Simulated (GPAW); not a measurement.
# Dielectric function and optical constants of TiB2

Aim: the dielectric function of TiB2, and the optical constants that follow from it.

Calculated with GPAW 26.7.0; DFT, PBE, plane-wave PAW (GPAW data sets), scalar-relativistic, RPA, optical limit.

Most raw output is cut from this account.

## Step 1: The structure

The structure is hexagonal, space group P6/mmm (No. 191). Conventional cell: a = 3.029 Å, b = 3.029 Å, c = 3.228 Å, α = 90.00°, β = 90.00°, γ = 120.00°. Ti has 12 B at 2.38 Å nearest. Nearest to B lie 3 B at 1.75 Å and 6 Ti at 2.38 Å. Farther neighbours are not listed.

## Step 2: Ground state

The self-consistent density comes first; it also tells whether there is a gap, which decides the occupations and the need for a Drude term.

This step: DFT, PBE, plane-wave PAW (GPAW data sets), scalar-relativistic, ground state (GPAW 26.7.0).

Contents of gs.py:

```python
from ase import Atoms
from ase.dft.bandgap import bandgap
from gpaw import GPAW, PW, FermiDirac

atoms = Atoms(['Ti', 'B', 'B'],
              cell=[[3.029199999975, 0.000000000000, 0.000000000000],
                    [-1.514599999987, 2.623364153122, 0.000000000000],
                    [0.000000000000, 0.000000000000, 3.228400000000]],
              scaled_positions=[[0.000000000000, 0.000000000000, 0.000000000000],
                                [0.666666666667, 0.333333333333, 0.500000000000],
                                [0.333333333333, 0.666666666667, 0.500000000000]],
              pbc=[True, True, True])
atoms.calc = GPAW(mode=PW(400), xc='PBE', kpts={'size': (9, 9, 7), 'gamma': True},
                  occupations=FermiDirac(0.05), maxiter=150, txt='gs.txt')
print('energy (eV)', atoms.get_potential_energy())
print('Fermi level (eV)', atoms.calc.get_fermi_level())
print('valence electrons', atoms.calc.get_number_of_electrons())
print('gap (eV)', bandgap(atoms.calc, output=None)[0])
print('direct gap (eV)', bandgap(atoms.calc, direct=True, output=None)[0])
atoms.calc.write('gs.gpw')
```

Launch:

```console
OMP_NUM_THREADS=1 python gs.py
```

Elapsed: 7.7 s, on 1 thread of Arm Neoverse V1, shared host; peak memory 0.13 GiB.

This step gave:

| Quantity | Value |
| --- | --- |
| energy | -23.13 eV |
| Fermi energy | 11.51 eV |
| electrons | 18 |

There are states at the Fermi level within the smearing, so the occupations stay smeared and the carriers get a Drude term.

## Step 3: Bands for the response

The response needs many more empty bands than the density does.

This step: DFT, PBE, plane-wave PAW (GPAW data sets), scalar-relativistic, bands at fixed density (GPAW 26.7.0).

Contents of nscf.py:

```python
from ase.dft.bandgap import bandgap
from gpaw import GPAW, FermiDirac

calc = GPAW('gs.gpw').fixed_density(kpts={'size': (18, 18, 18), 'gamma': True}, nbands=31, convergence={'bands': 25},
                                    occupations=FermiDirac(0.05), txt='nscf.txt')
print('gap (eV)', bandgap(calc, output=None)[0])
print('direct gap (eV)', bandgap(calc, direct=True, output=None)[0])
print('top band over the Fermi level (eV)', min(calc.get_eigenvalues(kpt=k)[24] for k in range(len(calc.get_ibz_k_points()))) - calc.get_fermi_level())
calc.write('full.gpw', mode='all')
```

Launch:

```console
OMP_NUM_THREADS=1 python nscf.py
```

Elapsed: 67 s, on 1 thread; peak memory 0.27 GiB.

## Step 4: Dielectric function, RPA

Transitions between filled and empty bands, summed over the zone, give the optical response, so mesh, band count and broadening shape it.

The induced potential is part of this response.

This step: DFT, PBE, plane-wave PAW (GPAW data sets), scalar-relativistic, RPA, optical limit (GPAW 26.7.0).

Contents of df.py:

```python
from gpaw.response.df import DielectricFunction

df = DielectricFunction('full.gpw', frequencies={'type': 'nonlinear', 'domega0': 0.03, 'omega2': 8},
                        ecut=80,
                        eta=0.1,
                        nbands=25,
                        rate=0.1,
                        txt='df.txt')
for direction in ['x', 'z']:
    df.get_dielectric_function(xc='RPA', direction=direction, filename=f'df_{direction}.csv')
```

Launch:

```console
OMP_NUM_THREADS=1 python df.py
```

Run time: 22 s. Hardware: 1 thread; peak memory 0.3 GiB.

Some rows of df_x.csv (energy; Re and Im without local fields; Re and Im with them):

```text
0.000000, 1063.368880, 0.000000, 1062.928567, 0.000000
0.555532, 11.465582, 40.852939, 11.015119, 40.758704
1.143969, -0.524129, 34.879372, -0.876949, 34.708226
1.768324, 2.092761, 23.115579, 1.806335, 22.896120
2.431988, -0.209118, 15.891340, -0.448228, 15.689906
3.138794, 1.406172, 13.663694, 1.185865, 13.422001
3.893091, 0.516498, 10.289098, 0.324714, 10.067981
4.699832, 0.725227, 7.043273, 0.569880, 6.820011
5.564682, 2.691039, 7.100208, 2.512864, 6.773105
6.494155, 0.889691, 6.636182, 0.912121, 6.391384
7.495775, 2.715094, 7.108083, 2.704827, 6.836881
8.578281, -1.303899, 6.601897, -1.292343, 6.614340
9.751884, -0.607644, 6.069829, -0.593721, 5.781105
11.028587, -0.892803, 5.124957, -0.783304, 4.797776
12.422601, -3.196613, 3.648290, -2.956873, 3.713697
13.950874, -2.128611, 2.116891, -1.956806, 2.173871
15.633783, -1.479444, 1.232912, -1.425324, 1.335281
17.496047, -0.919140, 0.766821, -0.939430, 0.865755
19.567954, -0.497127, 0.525602, -0.556047, 0.597956
```

The Im ε has structure finer than the step of the table below, so its rows give means over 0.5 eV, whole bins alone (the curve runs from 0.305 to 19.9 eV). Peaks (eV: height): E ∥ z 0.59: 45.6.

Sum at mesh points, not converged in k. Table of Im ε by photon energy; means over each step:

```
photon energy (eV)  E ∥ x  E ∥ z
               1.0   39.8   31.5
               1.5   25.1   26.2
               2.0   19.7   22.8
               2.5   14.8   15.4
               3.0   12.3   14.4
               3.5   10.3   11.6
               4.0   9.11   11.2
               4.5   7.64   11.5
               5.0   6.22   10.4
               5.5   6.63   8.74
               6.0   7.15   7.34
               6.5   6.28   6.58
               7.0   6.13   6.19
               7.5   6.67   7.72
               8.0   7.81   9.93
               8.5   6.98   8.43
               9.0   5.45   4.28
               9.5   5.47   2.91
              10.0   5.41   2.54
              10.5   5.00   2.53
              11.0   4.87   3.10
              11.5   5.32   3.10
              12.0   4.91   2.97
              12.5   3.58   2.98
              13.0   3.08   2.09
              13.5   2.31   2.00
              14.0   2.17   1.35
              14.5   1.91   1.41
              15.0   1.48   1.13
              15.5   1.32   1.03
              16.0   1.23  0.974
              16.5  0.915  0.873
              17.0  0.892  0.768
              17.5  0.843  0.733
              18.0  0.687  0.686
              18.5  0.614  0.681
              19.0  0.606  0.722
              19.5  0.637  0.720
```

Values under 1 per cm are given as 1; sum at mesh points, not converged in k. Table of absorption coefficient by photon energy:

```
photon energy (eV)  E ∥ x (1/cm)  E ∥ z (1/cm)
             0.492         2.3e5         1.6e5
             1.010         4.5e5         3.5e5
             1.486         4.7e5         4.2e5
             1.985         6.5e5         7.1e5
             2.508         7.1e5         6.8e5
             3.018         7.0e5         8.0e5
             3.510         7.9e5         8.1e5
             3.980         8.8e5         9.0e5
             4.516         8.9e5         9.7e5
             4.981         7.6e5         1.1e6
             5.515         8.4e5         1.2e6
             6.021         1.0e6         1.2e6
             6.494         1.1e6         1.2e6
             6.985         1.0e6         1.2e6
             7.496         1.2e6         1.3e6
             8.026         1.5e6         1.8e6
             8.516         1.8e6         2.5e6
             9.023         1.6e6         2.1e6
             9.483         1.6e6         1.9e6
            10.026         1.8e6         1.6e6
            10.519         1.8e6         1.4e6
            11.029         1.9e6         1.7e6
            11.479         2.0e6         1.6e6
            12.023         2.3e6         1.8e6
            12.504         2.4e6         2.2e6
            13.000         2.5e6         1.8e6
            13.512         2.2e6         2.2e6
            14.040         2.2e6         1.8e6
            14.493         2.2e6         1.8e6
            14.960         2.2e6         1.7e6
            15.536         2.0e6         1.6e6
            16.031         2.1e6         1.6e6
            16.541         1.9e6         1.6e6
            16.959         1.8e6         1.5e6
            17.496         1.9e6         1.3e6
            18.049         1.8e6         1.3e6
            18.504         1.7e6         1.1e6
            18.969         1.5e6         1.2e6
            19.447         1.7e6         1.3e6
```

The loss function −Im 1/ε at q → 0 has structure finer than the step of the table below, so its rows give means over 0.5 eV, whole bins alone (the curve runs from 0.305 to 19.9 eV). Peaks (eV: height): E ∥ x 19.09: 1.11; E ∥ z 18.27: 1.53.

Sum at mesh points, not converged in k. Loss function −Im 1/ε at q → 0 against energy loss; means over each step:

```
energy loss (eV)   E ∥ x   E ∥ z
             1.0  0.0246  0.0274
             1.5  0.0391  0.0328
             2.0  0.0513  0.0439
             2.5  0.0685  0.0642
             3.0  0.0800  0.0667
             3.5  0.0971  0.0843
             4.0   0.110  0.0856
             4.5   0.132  0.0839
             5.0   0.152  0.0964
             5.5   0.135   0.114
             6.0   0.132   0.135
             6.5   0.156   0.152
             7.0   0.149   0.159
             7.5   0.136   0.124
             8.0   0.126   0.101
             8.5   0.141  0.0825
             9.0   0.180   0.112
             9.5   0.183   0.158
            10.0   0.181   0.251
            10.5   0.194   0.335
            11.0   0.200   0.291
            11.5   0.180   0.288
            12.0   0.167   0.290
            12.5   0.176   0.234
            13.0   0.194   0.316
            13.5   0.226   0.268
            14.0   0.253   0.367
            14.5   0.266   0.427
            15.0   0.275   0.481
            15.5   0.344   0.577
            16.0   0.356   0.677
            16.5   0.386   0.748
            17.0   0.531   0.912
            17.5   0.531    1.14
            18.0   0.617    1.26
            18.5   0.749    1.44
            19.0    1.03    1.37
            19.5   0.917    1.38
```

The reflectivity at normal incidence has structure finer than the step of the table below, so its rows give means over 1 eV, whole bins alone (the curve runs from 0.305 to 19.9 eV). Peaks (eV: height): E ∥ x 6.2: 33.3, 8.5: 40.4, 12.5: 50.6, 13.4: 52.0, 14.9: 54.1, 16.4: 54.4, 18.0: 50.6; E ∥ z 3.0: 47.7, 4.8: 46.3, 8.8: 60.9, 12.7: 50.8, 13.6: 53.2, 14.8: 47.2.

Sum at mesh points, not converged in k. Table of reflectivity at normal incidence by photon energy; means over each step:

```
photon energy (eV)  E ∥ x (%)  E ∥ z (%)
                 1       60.2       56.9
                 2       53.1       52.8
                 3       44.9       44.9
                 4       39.6       40.5
                 5       31.4       43.0
                 6       32.1       39.4
                 7       29.1       32.3
                 8       35.7       43.8
                 9       35.6       58.6
                10       35.3       45.7
                11       35.0       32.8
                12       44.4       36.2
                13       49.6       44.2
                14       48.2       46.6
                15       51.1       42.9
                16       50.3       38.2
                17       48.0       35.2
                18       48.0       27.2
                19       41.0       19.7
```

Sum at mesh points, not converged in k. The Im ε, E ∥ x by photon energy; read off at these points:

```
photon energy (eV)  without local fields  with local fields
              0.50                  44.5               44.4
              0.91                  46.0               45.9
              1.00                  43.4               43.2
              1.50                  26.4               26.2
              2.00                  19.8               19.6
              2.50                  15.1               14.9
              3.00                  12.6               12.4
              3.50                  10.1               9.90
              4.00                  9.33               9.13
              4.50                  7.78               7.55
              5.00                  5.98               5.76
              5.50                  6.81               6.50
              6.00                  7.54               7.17
              6.50                  6.61               6.37
              7.00                  6.54               6.28
              7.50                  7.13               6.86
              8.00                  8.02               7.78
              8.50                  7.10               7.11
              9.00                  5.65               5.52
              9.50                  5.86               5.57
             10.00                  5.71               5.46
             10.50                  5.27               4.99
             11.00                  5.13               4.81
             11.50                  5.84               5.42
             12.00                  4.75               4.68
             12.50                  3.39               3.46
             13.00                  3.11               3.21
             13.50                  2.15               2.19
             14.00                  2.11               2.18
             14.50                  1.82               1.92
             15.00                  1.31               1.42
             15.50                  1.25               1.34
             16.00                  1.17               1.29
             16.50                 0.798              0.893
             17.00                 0.824              0.895
             17.50                 0.765              0.863
             18.00                 0.595              0.678
             18.50                 0.539              0.613
             19.00                 0.528              0.593
             19.50                 0.561              0.637
```

At chosen wavelengths:

```
wavelength (nm)   n x    k x  R (%) x  1/α x   n z    k z  R (%) z   1/α z
           1550  5.62  3.747     61.2  33 nm  5.39  3.373     58.7   37 nm
            800  4.06  3.407     56.4  19 nm  4.62  3.120     55.3   20 nm
            633  3.18  3.246     54.6  16 nm  3.83  3.504     57.0   14 nm
            405  2.74  2.334     43.6  14 nm  2.82  2.572     46.8   13 nm
            365  2.28  2.367     44.3  12 nm  2.62  2.318     43.3   13 nm
            308  2.09  2.129     40.6  12 nm  2.53  2.181     41.2   11 nm
            248  1.94  1.486     28.5  13 nm  2.24  2.263     42.6  8.7 nm
```

A polished face would reflect 51 % of daylight and look faintly yellow (CIE x = 0.328, y = 0.343 under D65).

## Step 5: Summary of results

At this level (PBE, RPA) TiB2 is a metal. The mesh is too coarse to trust the carriers' weight, the reflectivity or the colour to better than tens of per cent. A polished face would reflect 51 % of daylight and look faintly yellow (CIE x = 0.328, y = 0.343 under D65). The carriers' damping of 0.1 eV is typed, not computed; it shapes the response at the lowest energies. In this version of GPAW the matrix elements of the optical limit are incomplete, which can lower ε − 1 by up to a tenth where first-row anions or d states rule, and shift it by more in d metals. GPAW's carrier term has the form −ωp²/(ω + i·rate)², which damps like twice the rate and fails at low energy, so the curves leave the lowest energies out. The sum runs over mesh points 0.13 Å⁻¹ apart with no interpolation, so peaks are partly noise of the mesh, and the Drude plasma energy, a sum over the Fermi surface, isn't converged.

[Machine, clock and banner lines and Python warnings are left out of the logs.]

[Logs are printed without paths, hosts, clocks, repeated set-up lines and the standing remarks that a program may print on its own settings, such as how far it seeks lower states.]

[Hosts, paths, dates, database ids (printed as entryN), source tags and the programs' standing remarks are cut or masked in the printed files.]
